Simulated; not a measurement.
# MgH2O2 (model structure): what the settings do to the optical spectrum

Aim: to see which settings the spectrum of MgH2O2 (model structure) depends on, and what each costs. The structure is a model built here, which may or may not match a known phase.

Main program and level: unnamed code; DFT, PBE, plane-wave PAW, default files, scalar-relativistic, independent-particle optical response without local fields.

## 1. Starting point

The cell holds 5 atoms: 1 Mg, 2 O and 2 H. Its edges and angles: a = 3.393 Å, b = 3.395 Å, c = 31.925 Å, α = 90.0°, β = 90.0°, γ = 120.1°. All Mn replaced by Mg in a single layer of MnH2O2. Vacuum lies along c. The height across the vacuum is the one that the program set for its solve, not the one typed.

## 2. Relaxation

Spectra hang on bond lengths, so the cell is first brought to its minimum.

This step: DFT, PBE, plane-wave PAW, default files, scalar-relativistic, relaxation.

The input, input.yaml:

```yaml
crystal:
  lattice:
    - [3.39315683, 0.0, 0.0]
    - [-1.70368151, 2.93707761, 0.0]
    - [0.0, 0.0, 20.04086868]
  atoms:
    - { symbol: Mg, position: [0.0, 0.0, 0.50009614] }
    - { symbol: O, position: [0.67354974, 0.3366134, 0.4463441] }
    - { symbol: O, position: [0.32186861, 0.67176714, 0.55531044] }
    - { symbol: H, position: [0.73522863, 0.40303933, 0.39863934] }
    - { symbol: H, position: [0.4177356, 0.76903388, 0.60136066] }
  periodic: [true, true, false]
kpoints:
  mp_grid: { grid: [9, 9, 1] }
scf:
  occupations: { method: fermi_dirac, width: 0.05 }
hamiltonian:
  xc: pbe
  pseudopotentials: { kind: paw }
output:
  forces: true
  stress: true
relax:
  f_tol: 0.02
  max_steps: 50
  cell: {}
```

Started as:

```console
> dft run input.yaml --threads 4 --pin off --max-ram 8192MiB --backend cpu --events-out ev --progress --plain --runs-dir out
```

Numbers of over 12 decimals in the logs are rounded to 6 here.

What it wrote:

```text
[...]
cell:  # Å, volume = 280.5016 Å³
    - [3.184760, 0.00442695, 0]
    - [-1.595215, 2.756594, 0]
    - [0, 0, 31.925423]
  atoms:
    - { symbol: Mg, position: [0.029580, 0.035970, 0.314090] }
    - { symbol: O, position: [0.696249, 0.369291, 0.281697] }
    - { symbol: O, position: [0.362916, 0.702652, 0.346483] }
    - { symbol: H, position: [0.696319, 0.369433, 0.251503] }
    - { symbol: H, position: [0.363318, 0.703108, 0.376677] }
[key lines of the parts left out:]
SCF converged after 5 iterations
Free energy (F): -3094.014749 eV
Fermi energy:    -2.848050 eV
P = ½ c Tr σ = 0.0012 N/m
```

The job ended after 17 s (4 threads of Intel Xeon Platinum 8488C (Sapphire Rapids), shared host; peak memory 0.69 GiB; 64 s of CPU time).

With the open boundary the program solves in a cell lengthened to 31.9 Å along the normal; volumes below are of that cell.

Relaxation path:

```tsv
step	energy less that of the first step (eV)	largest force component (eV/Å)	volume (Å³)
1	0.0000	0.6544	318.17
2	-0.2294	0.6533	306.20
3	-0.3395	0.9646	285.05
4	-0.3556	0.0144	282.16
5*	-0.3426	0.0096	282.16
6	-0.3442	0.0062	280.50
7*	-0.3431	0.0059	280.50
```

Relaxation steps marked * repeat the geometry before them on a plane-wave basis chosen anew for their cell, so energy and pressure can jump there.

```tsv
cell as run	before	after	change
a (Å)	3.393	3.185	-6.1 %
b (Å)	3.395	3.185	-6.2 %
γ (°)	120.12	119.98	-0.1 %
```

The atoms that moved most (Å, along periodic axes as changes of fractional coordinates times the final cell, across vacuum about the mean position):

```tsv
atom	dx	dy	dz	length
H5	-0.068	-0.182	-0.026	0.196
O3	0.081	0.085	-0.067	0.136
H4	-0.070	-0.093	0.040	0.123
Mg1	0.037	0.099	0.005	0.106
O2	0.020	0.090	0.048	0.104
```

The relaxed structure:

```xyz
5
Lattice="3.1848 0.0044 0.0000 -1.5952 2.7566 0.0000 0.0000 0.0000 31.9254" Properties=species:S:1:pos:R:3
Mg    0.0368    0.0993   10.0274
O     1.6283    1.0211    8.9933
O     0.0349    1.9385   11.0616
H     1.6283    1.0215    8.0293
H     0.0355    1.9398   12.0256
```

The relaxation ends with a largest force component of 0.0059 eV/Å.

## 3. Spectrum

With the density converged, the vertical transitions are summed over the zone.

This step: DFT, PBE, plane-wave PAW, default files, scalar-relativistic, independent-particle optical response without local fields.

The input, input.yaml:

```yaml
crystal:
  lattice:
    - [3.1847597538, 0.0044269453, 0.0]
    - [-1.5952148089, 2.7565940261, 0.0]
    - [0.0, 0.0, 31.9254227055]
  atoms:
    - { symbol: Mg, position: [0.0295796916, 0.0359700274, 0.3140895624] }
    - { symbol: O, position: [0.6962490222, 0.3692907941, 0.2816970233] }
    - { symbol: O, position: [0.3629163865, 0.7026517577, 0.346482746] }
    - { symbol: H, position: [0.6963193654, 0.3694333122, 0.2515031617] }
    - { symbol: H, position: [0.3633181144, 0.7031078586, 0.3766767787] }
  periodic: [true, true, false]
kpoints:
  mp_grid: { grid: [10, 10, 1] }
scf:
  occupations: { method: fixed }
hamiltonian:
  xc: pbe
  pseudopotentials: { kind: paw }
output:
  optics:
    e_range: [0, 20]
    de: 0.05
    sigma: 0.15
    nscf_kmesh: { grid: [14, 14, 1] }
    bands: { spectra_wanted_up_to: 20 }
```

What it wrote:

```text
[...]
Crystal: 5 atoms, lattice volume = 280.502 Å³
Basis set: ecut = 420 eV, 5543 PW (Γ)
Bands: 17, of which v1, the nominal top of the filled ones, is band 12 counted from 1 (11 counted from 0)
[...]
k-points: 52 of 100 (time reversal used)
[...]
SCF 1 converged in 10 iterations: F = -3094.014793 eV  dr2 = 2.75e-12
[...]
SCF converged after 10 iterations
Free energy (F): -3094.014793 eV
[...]
Fermi energy:    -4.572793 eV
[...]
(head of the table of spectra)
# eps_inf(xx yy zz) = 1.249225 1.249252 1.264757
# eps_inf_bands = all
# eps_inf_summed_bands(xx yy zz) = 1.235495 1.235526 1.253940
# eps_inf_completed(xx yy zz) = 1.249225 1.249252 1.264757
# k_sum = mesh_cells
# eps2_relative_error = 0.0010
# eps_inf_relative_error = 0.0052
# f_sum_n_eff(xx yy zz) = 10.374020 10.374067 11.691324 of n_electrons = 24.000000
# f_sum_n_eff_momentum_only(xx yy zz) = 9.547402 9.547737 10.987956
# n_bands = 92
# n_bands_set_by = photon_energy
# valid_up_to_ev = 26.677857
# evaluated_top_ev = 103.750000
# all_electron_strengths = true
# band_completion = completed
# lanczos_steps = 6
# wanted_up_to_ev = 20.000000
# change_inside_cells = 0.0002 (estimated)
```

Elapsed: 77 s, on 4 threads; peak memory 2.5 GiB; 5 min of CPU time.

Read-outs, printed or worked out from the files:

```
static polarisability along x                         : 0.6332 Å
onset (0.5 % absorbance, or the direct gap if higher) : 3.364 eV
strongest absorbance peak                             : 12.29 eV
peak absorbance                                       : 11.76 %
least direct gap on the mesh                          : 3.364 eV
bands summed                                          : 92
spectra valid up to                                   : 26.68 eV
program's estimate of the k-sum error in Im epsilon   : 0.1 %
electrons in the f-sum                                : 10.37
```

The absorbance of the free sheet, E ∥ x or y has structure finer than the step of the table below, so its rows give means over 0.5 eV, whole bins alone (the curve runs from 0 to 20 eV). Peaks (eV: height): 12.30: 11.8, 14.10: 8.42, 15.00: 6.24, 17.80: 7.82.

Absorbance of the free sheet, E ∥ x or y against photon energy; means over each step:

photon energy (eV), absorbance of the free sheet, E ∥ x or y (%) and a bar:
```
      2.5        0.0 
      3.0        0.0 
      3.5        0.7 ##
      4.0        0.7 ##
      4.5        0.7 ##
      5.0        0.7 ##
      5.5        0.7 ##
      6.0        0.8 ##
      6.5        0.9 ##
      7.0        1.2 ###
      7.5        1.4 ####
      8.0        1.7 #####
      8.5        1.7 #####
      9.0        2.3 ######
      9.5        2.8 ########
     10.0        3.5 ##########
     10.5        4.1 ###########
     11.0        4.4 ############
     11.5        5.5 ###############
     12.0        9.1 #########################
     12.5       11.1 ##############################
     13.0        8.2 ######################
     13.5        6.3 #################
     14.0        7.2 ####################
     14.5        5.3 ##############
     15.0        6.1 ################
     15.5        5.7 ################
     16.0        5.4 ###############
     16.5        4.5 ############
     17.0        4.2 ###########
     17.5        5.6 ###############
     18.0        7.3 ####################
     18.5        6.0 ################
     19.0        5.4 ###############
     19.5        5.1 ##############
```

## 4. Line width, 0.03 eV

Only the lines' width or shape changes, not the transitions.

Edit input.yaml of step 3 so:

```diff
@@ -23,3 +23,3 @@
     de: 0.05
-    sigma: 0.15
+    sigma: 0.03
     nscf_kmesh: { grid: [14, 14, 1] }
```

What it wrote:

```text
[...]
Crystal: 5 atoms, lattice volume = 280.502 Å³
Basis set: ecut = 420 eV, 5543 PW (Γ)
Bands: 17, of which v1, the nominal top of the filled ones, is band 12 counted from 1 (11 counted from 0)
[...]
k-points: 52 of 100 (time reversal used)
[...]
SCF 1 converged in 10 iterations: F = -3094.014793 eV  dr2 = 2.75e-12
[...]
SCF converged after 10 iterations
Free energy (F): -3094.014793 eV
[...]
Fermi energy:    -4.572793 eV
[...]
(head of the table of spectra)
# eps_inf(xx yy zz) = 1.249423 1.249447 1.264737
# eps_inf_bands = all
# eps_inf_summed_bands(xx yy zz) = 1.234853 1.234884 1.253547
# eps_inf_completed(xx yy zz) = 1.249423 1.249447 1.264737
# k_sum = mesh_cells
# eps2_relative_error = 0.0009
# eps_inf_relative_error = 0.0055
# f_sum_n_eff(xx yy zz) = 10.220196 10.220296 11.585512 of n_electrons = 24.000000
# f_sum_n_eff_momentum_only(xx yy zz) = 9.450869 9.449810 10.934795
# n_bands = 90
# n_bands_set_by = photon_energy
# valid_up_to_ev = 26.737927
# evaluated_top_ev = 102.400000
# all_electron_strengths = true
# band_completion = completed
# lanczos_steps = 6
# wanted_up_to_ev = 20.000000
# change_inside_cells = 0.0003 (estimated)
```

The job ended after 82 s (4 threads; peak memory 2.4 GiB; 5.4 min of CPU time).

This step gave:

```
static polarisability along x                         : 0.6337 Å
onset (0.5 % absorbance, or the direct gap if higher) : 3.365 eV
strongest absorbance peak                             : 12.24 eV
peak absorbance                                       : 12.65 %
bands summed                                          : 90
spectra valid up to                                   : 26.74 eV
program's estimate of the k-sum error in Im epsilon   : 0.09 %
electrons in the f-sum                                : 10.22
```

The static polarisability hardly moves (0.6332 to 0.6337 Å), the least direct gap stays at 3.36 eV, the onset stays at 3.36 eV and the strongest peak goes from 12.3 to 12.2 eV, at about the same cost.

## 5. Functional PBEsol

The cell stays as it is, so only the potential changes with the functional.

This step: DFT, PBEsol, plane-wave PAW, default files, scalar-relativistic, independent-particle optical response without local fields.

Edit input.yaml of step 4 so:

```diff
@@ -17,3 +17,3 @@
 hamiltonian:
-  xc: pbe
+  xc: pbesol
   pseudopotentials: { kind: paw }
@@ -23,3 +23,3 @@
     de: 0.05
-    sigma: 0.03
+    sigma: 0.15
     nscf_kmesh: { grid: [14, 14, 1] }
```

What it wrote:

```text
[...]
Crystal: 5 atoms, lattice volume = 280.502 Å³
Basis set: ecut = 420 eV, 5543 PW (Γ)
Bands: 17, of which v1, the nominal top of the filled ones, is band 12 counted from 1 (11 counted from 0)
[...]
k-points: 52 of 100 (time reversal used)
[...]
SCF 1 converged in 10 iterations: F = -3068.617206 eV  dr2 = 4.10e-12
[...]
SCF converged after 10 iterations
Free energy (F): -3068.617206 eV
[...]
Fermi energy:    -4.555593 eV
[...]
(head of the table of spectra)
# eps_inf(xx yy zz) = 1.255743 1.255771 1.265607
# eps_inf_bands = all
# eps_inf_summed_bands(xx yy zz) = 1.242147 1.242178 1.254855
# eps_inf_completed(xx yy zz) = 1.255743 1.255771 1.265607
# k_sum = mesh_cells
# eps2_relative_error = 0.0009
# eps_inf_relative_error = 0.0052
# f_sum_n_eff(xx yy zz) = 10.416328 10.416267 11.715801 of n_electrons = 24.000000
# f_sum_n_eff_momentum_only(xx yy zz) = 9.615557 9.616370 11.022180
# n_bands = 92
# n_bands_set_by = photon_energy
# valid_up_to_ev = 26.665744
# evaluated_top_ev = 103.300000
# all_electron_strengths = true
# band_completion = completed
# lanczos_steps = 6
# wanted_up_to_ev = 20.000000
# change_inside_cells = 0.0002 (estimated)
```

Wall time 78 s (4 threads); peak memory 2.5 GiB; 5 min of CPU time.

Read-outs, printed or worked out from the files:

| Item | Value |
| --- | --- |
| static polarisability along x | 0.6497 Å |
| onset (0.5 % absorbance, or the direct gap if higher) | 3.417 eV |
| strongest absorbance peak | 12.12 eV |
| peak absorbance | 11.72 % |
| least direct gap on the mesh | 3.417 eV |
| bands summed | 92 |
| spectra valid up to | 26.67 eV |
| electrons in the f-sum | 10.42 |

The absorbance of the free sheet has structure finer than the step of the table below, so its rows give means over 1 eV, whole bins alone (the curve runs from 0 to 20 eV). Peaks (eV: height): base run 12.3: 11.8, 14.1: 8.42, 15.0: 6.24, 17.8: 7.82; functional PBEsol 12.1: 11.7, 14.0: 8.64, 14.9: 6.19, 17.6: 7.80.

The runs together. The absorbance of the free sheet by photon energy; means over each step:

```tsv
photon energy (eV)	base run (%)	functional PBEsol (%)
2	0	0
3	0.143	0.104
4	0.739	0.784
5	0.652	0.721
6	0.790	0.865
7	1.17	1.26
8	1.64	1.78
9	2.26	2.46
10	3.48	3.68
11	4.47	4.66
12	8.92	9.62
13	8.37	7.97
14	6.52	6.53
15	5.74	5.80
16	5.28	5.07
17	4.34	4.58
18	6.98	7.02
19	5.39	5.28
```

The static polarisability goes from 0.633 to 0.650 Å, the least direct gap goes from 3.36 to 3.42 eV, the onset goes from 3.36 to 3.42 eV and the strongest peak goes from 12.3 to 12.1 eV, at about the same cost.

## 6. One more variant

In this try the input is made faulty on purpose, to show what that does.

This step: DFT, PBE, plane-wave PAW, default files, scalar-relativistic, independent-particle optical response without local fields.

Edit input.yaml of step 5 so:

```diff
@@ -16,4 +16,5 @@
   occupations: { method: fixed }
+  max_iter: 60
 hamiltonian:
-  xc: pbesol
+  xc: pbe
   pseudopotentials: { kind: paw }
@@ -26 +27,3 @@
     bands: { spectra_wanted_up_to: 20 }
+basis:
+  ecutwfc: 90
```

What it wrote:

```text
Warning: basis.ecutwfc = 90 eV is below the records' recommended 420 eV, and the density's cutoff is lower with it unless basis.ecutrho_ratio is high enough to keep the records' density cutoff: compare with a run at a higher cutoff
Warning: basis.ecutrho_ratio 4 (ecutrho = 360 eV, dense FFT grid 10×10×100): the grid does not resolve the core-correction charge of O (measure 0.62 e/Å^2.5), Mg (0.09); warned from 0.08. The energy and each atom's force then go with where the atoms sit on the grid: [figures from the program's tests cut] If this deck is also warned that a cutoff or its ratio is below what is recommended, mend that before anything bel [...]
[...]
Crystal: 5 atoms, lattice volume = 280.502 Å³
Basis set: ecut = 90 eV, 583 PW (Γ)
Bands: 17, of which v1, the nominal top of the filled ones, is band 12 counted from 1 (11 counted from 0)
Symmetry: 1 space group operations
[...]
k-points: 52 of 100 (time reversal used)
[...]
SCF iter   1: F=—  HF=-2873.617752 eV  |F-HF|=—  |Δ(HF+E_count)|=         —  Δρ=3.06e-1  dr2=3.25e2  ethr=1.77e-3  ⟨swp⟩=3.8  Hψ=3876  notcnv=0  defer=107
[...]
SCF iter  13: F=-2756.629720 eV  HF=-2756.629720 eV  |F-HF|=6.50e-11  |Δ(HF+E_count)|=   4.39e-9  Δρ=2.92e-8  dr2=2.13e-12  ethr=1.00e-12  ⟨swp⟩=25.4  Hψ=11784  notcnv=0
SCF 1 converged in 13 iterations: F = -2756.629720 eV  dr2 = 2.13e-12
[...]
NSCF: frozen V_eff on 100 k-points
[...]
output.optics: what the bands over the 69 summed would add to eps1, eps2 and the energy-loss function is held between a lower and an upper bound (2 Lanczos steps). eps1, eps2 and their loss function (loss_summed_bands) are given on every row as the summed bands alone make them. Along an axis, on a row where the two bounds hold the loss function to about 1 % of the greater of itself and 0.5 % of |1/eps|, its cell (loss_completed) is given, with the completed eps1 and eps2 that it is formed of (a cell that is left empty reads nan in the table and null in the record). The two bounds hold it so along every axis on all 401 rows up to 20.000 eV. [rest of the remark cut]
SCF converged after 13 iterations
Free energy (F): -2756.629720 eV
[...]
Internal energy: -2756.629720 eV  (E = F + TS)
E sigma→0 (E₀):  -2756.629720 eV
Fermi energy:    -13.049878 eV
[...]
--- Band table (eV; the first three rows and the last of 52) ---
  k-point 0: bands = [... 8 lower, -15.2946, -15.2897, -14.1731, -14.1685, -11.4842, -7.9422, -5.5843, -5.4568, ... 1 higher]
  k-point 1: bands = [... 8 lower, -15.6355, -15.5484, -14.3540, -13.7061, -10.4722, -7.6075, -5.5084, -5.2213, ... 1 higher]
  k-point 2: bands = [... 8 lower, -15.9683, -15.8565, -15.1646, -13.3317, -8.9649, -6.7439, -5.1955, -4.3823, ... 1 higher]
  k-point 51: bands = [... 8 lower, -16.7599, -15.7664, -15.3620, -13.3712, -6.3312, -5.7782, -3.2321, -2.2613, ... 1 higher]
```

The job ended after 13 s (4 threads; peak memory 0.9 GiB; 50 s of CPU time).

The run finished. A setting was moved off its sound value on purpose, so it serves as a test and not as the result.

The fault put into the input: a cutoff far too low (basis = {"ecutwfc": 90}).

The base run's input doesn't have this fault.

The static polarisability goes from 0.633 to 0.989 Å, the least direct gap goes from 3.36 to 2.68 eV, the onset goes from 3.36 to 2.68 eV and the strongest peak, at 12.3 eV before, now lies at 14.7 eV, in 17 % of the base run's time.

The absorbance of the free sheet has structure finer than the step of the table below, so its rows give means over 1 eV, whole bins alone (the curve runs from 0 to 20 eV). Peaks (eV: height): sound run 12.3: 11.8, 14.1: 8.42, 15.0: 6.24, 17.8: 7.82; this run 7.2: 5.43, 10.0: 8.06, 13.2: 10.4, 14.8: 13.1.

The runs together. Absorbance of the free sheet against photon energy; means over each step:

```tsv
photon energy (eV)	sound run (%)	this run (%)
1	0	0
2	0	0.00451
3	0.143	1.27
4	0.739	1.18
5	0.652	1.54
6	0.790	2.31
7	1.17	4.20
8	1.64	3.15
9	2.26	3.38
10	3.48	6.68
11	4.47	3.74
12	8.92	5.10
13	8.37	9.10
14	6.52	9.28
15	5.74	10.1
16	5.28	7.14
17	4.34	5.38
18	6.98	4.05
19	5.39	4.41
```

(Continued in part 2 of 2.)

[Logs are printed without paths, hosts, clocks, repeated set-up lines and the standing remarks that a program may print on its own settings, such as how far it seeks lower states.]

[Hosts, paths, dates, database ids (printed as entryN), source tags and the programs' standing remarks are cut or masked in the printed files.]
